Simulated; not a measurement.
# Self-trapping of an added hole in Al2O3 (R-3c), part 3 of 3

Question: is an added hole in Al2O3 (R-3c) a free carrier or a small polaron? The trial puts it on one O atom. The model is a cell of 80 host atoms; several levels of theory are compared, with their cost.

Plane-wave PAW DFT, PBE+U; relaxation of all atoms of a supercell at fixed charge in a uniform background; PAW set soft_1.

So far. Step 5 (Placing the level against the band edges): Counted from the neutral cell, this state lies 0.04 eV below a free hole at the valence top. Step 6 (Koopmans check): All above the valence top and corrected for the images. The level at charge +1 misses the vertical level by 0.75 eV.

## Step 7: Relaxing again with PBE+U (3 eV)

U goes from 4.0 to 3.0 eV, from the same distorted start, to see how the trapping follows it. The final points of this step sample one point at (¼, ¼, ¼), those of the first the zone centre alone.

qp1_M1_trap.U3relax/input.yaml

```yaml
crystal:
  lattice:
    - [4.80788353, 2.77583285, 8.7484142]
    - [-4.80788353, 2.77583285, 8.7484142]
    - [0.0, -5.5516657, 8.7484142]
  atoms:
    - { symbol: Al, position: [0.323944, 0.323944, 0.323944] }
    - { symbol: Al, position: [0.399564, 0.445738, 0.419949] }
[... 13 atom lines left out ...]
    - { symbol: O, position: [0.471925, 0.125, 0.778075] }
[... 24 atom lines left out ...]
    - { symbol: Al, position: [0.850449, 0.330066, 0.304233] }
[... 7 atom lines left out ...]
    - { symbol: O, position: [0.625, 0.278075, 0.471925], spin: 1.0 }
[... 3 atom lines left out ...]
    - { symbol: Al, position: [0.567504, 0.048368, 0.586756] }
    - { symbol: Al, position: [0.682418, 0.163283, 0.701671] }
[... 25 atom lines left out ...]
    - { symbol: O, position: [0.778075, 0.971925, 0.625] }
  host:
    repeats: [2, 2, 2]
    atoms:
      - { symbol: Al, position: [0.647888, 0.647888, 0.647888] }
      - { symbol: Al, position: [0.852112, 0.852112, 0.852112] }
      # ... 8 more atoms of the perfect host
total_charge: 1
basis:
  ecutwfc: 420
  xc_grid: 2
hamiltonian:
  xc: pbe
  hubbard:
    sites: [{ species: O, l: p, u_eff: 3.0 }]
    projectors: ortho-atomic
  pseudopotentials: { kind: paw, paw: { folder: soft_1 } }
kpoints:
  mp_grid: { grid: [1, 1, 1] }
magnetization:
  spin_polarized: true
  initial_magnetization: 1
  spin_locking: { lock_magnetization: hard }
scf:
  occupations: { method: fixed }
  max_iter: 60
output:
  forces: true
  charged_corrections:
    epsilon: [3.29, 3.29, 3.26]
    static_epsilon: [9.66, 9.66, 11.75]
    defect_position: [0.625, 0.278075, 0.471925]
relax:
  f_tol: 0.02
  max_steps: 60
  random_displacement: { amplitude: 0.02, seed: 6790 }
checkpoint:
  write: "../qp1_M1_trap.U3relax.run"
  compress: false
  write_wavefunctions: true
  write_every: 100000
```

The run is started by

```sh
$ dft run input.yaml --threads 4 --pin off --max-ram 9420MiB --backend cpu --events-out ev --progress --plain --runs-dir out
```

Wall time 80 s (4 threads of Arm Neoverse V1, shared host); peak memory 1.4 GiB.

The relaxation took 6 steps and gained 1.82 eV from the distorted start.

From the single point at the end of this step. The sizes of the moments in the atoms' spheres add to about 1.0 μB, shared by more than 30 atoms in effect: the carrier has spread out.

No level is given here: the program refused to align this charged cell with the host.

## Step 8: Relaxing again with PBE+U (2 eV)

U goes from 3.0 to 2.0 eV, from the same distorted start, to see how the trapping follows it. The final points of this step sample one point at (¼, ¼, ¼), those of the first the zone centre alone.

qp1_M1_trap.U2relax/input.yaml, as its differences from qp1_M1_trap.U3relax/input.yaml of step 7:

```diff
@@ -32,3 +32,3 @@
   hubbard:
-    sites: [{ species: O, l: p, u_eff: 3.0 }]
+    sites: [{ species: O, l: p, u_eff: 2.0 }]
     projectors: ortho-atomic
@@ -55,3 +55,3 @@
 checkpoint:
-  write: "../qp1_M1_trap.U3relax.run"
+  write: "../qp1_M1_trap.U2relax.run"
   compress: false
```

Elapsed: 74 s, on 4 threads; peak memory 1.4 GiB; 4.8 min of CPU time.

The relaxation took 6 steps and gained 2.12 eV from the distorted start.

From the single point at the end of this step. The sizes of the moments in the atoms' spheres add to about 0.9 μB, shared by more than 30 atoms in effect: the carrier has spread out.

No level is given here: the program refused to align this charged cell with the host.

## Step 9: Relaxing again with PBE

As a control, the same structure relaxes without exact exchange or U. The start is the structure of PBE+U (4 eV).

qp1_M1_trap.semirelax/input.yaml

```yaml
crystal:
  checkpoint: "../qp1_M1_trap.U4relax.run"
  host: checkpoint
total_charge: 1
basis:
  ecutwfc: 420
  xc_grid: 2
hamiltonian:
  xc: pbe
  pseudopotentials: { kind: paw, paw: { folder: soft_1 } }
kpoints:
  mp_grid: { grid: [1, 1, 1] }
magnetization:
  spin_polarized: true
  initial_magnetization: 1
  spin_locking: { lock_magnetization: hard }
scf:
  occupations: { method: fermi_dirac, width: 0.01 }
  max_iter: 60
output:
  forces: true
  charged_corrections:
    epsilon: [3.29, 3.29, 3.26]
    static_epsilon: [9.66, 9.66, 11.75]
    defect_position: [0.625, 0.278075, 0.471925]
relax:
  f_tol: 0.02
  max_steps: 60
  escape_saddle: false
checkpoint:
  write: "../qp1_M1_trap.semirelax.run"
  compress: false
  write_wavefunctions: true
  write_every: 100000
```

Elapsed: 78 s, on 4 threads; peak memory 1.4 GiB.

The relaxation took 7 steps and gained 0.50 eV.

From the single point at the end of this step. The sizes of the moments in the atoms' spheres add to about 0.9 μB, shared by more than 30 atoms in effect: the carrier has spread out.

No level is given here: the program refused to align this charged cell with the host.

## Step 10: All levels of theory side by side

| level of theory | atoms | k-points | gap (eV) | atoms that share the moment | localised | energy against the free hole (eV) | Koopmans miss (eV) | time for the trial state |
| --- | --- | --- | --- | --- | --- | --- | --- | --- |
| PBE+U (4 eV) | relaxed | the zone centre alone | 7.08 | 1.6 | yes | -0.04 | -0.75 | 3 min |
| PBE+U (3 eV) | relaxed | one point at (¼, ¼, ¼) | - | more than 30 | no | - | - | 2.9 min |
| PBE+U (2 eV) | relaxed | one point at (¼, ¼, ¼) | - | more than 30 | no | - | - | 2.5 min |
| PBE | relaxed | the zone centre alone | - | more than 30 | no | - | - | 93 s |

## Step 11: Results

| Item | Value |
| --- | --- |
| carrier localised (PBE+U (4 eV)) | yes |
| carrier localised (PBE+U (3 eV)) | no |
| carrier localised (PBE+U (2 eV)) | no |
| carrier localised (PBE) | no |
| energy of the hole against its band edge (PBE+U (4 eV)) | -0.04 eV |

What this shows: With PBE+U (4 eV) the hole is localised, mostly on O49, and lies within 0.1 eV of the free carrier (-0.04 eV), too close to call. Among the unlike neighbours of O49, the distance changes most, or as much as any, to Al53, from 1.99 to 2.25 Å (PBE+U (4 eV)). The answer hangs on the method: localised after relaxing with PBE+U (4 eV), spread with PBE+U (3 eV), PBE+U (2 eV) and PBE. Semilocal functionals favour spread carriers, so their answer alone decides nothing. PBE+U (4 eV), the one setting checked, misses the Koopmans condition by 0.75 eV, in the direction of too weak a cure for self-interaction, so trapping is likely understated there. The point with the carrier in the undistorted cell ran without the search for lower states. The rows differ in their k-points too, so differences between them mix the functional with the sampling. One trial site was relaxed, so another site or form can lie lower. What this leaves open: sampling at the zone centre alone can move energies of charged and open-shell states by tenths of an eV or more in cells of this size; gap and trapping depend on the U chosen (O p 4.0 eV).

[Logs are printed without paths, hosts, clocks, repeated set-up lines and the standing remarks that a program may print on its own settings, such as how far it seeks lower states.]

[Hosts, paths, dates, database ids (printed as entryN), source tags and the programs' standing remarks are cut or masked in the printed files.]

[For some hosts the program warned that the k-mesh of the response run may be too coarse for force constants and the static dielectric constant; such warnings are not shown here.]
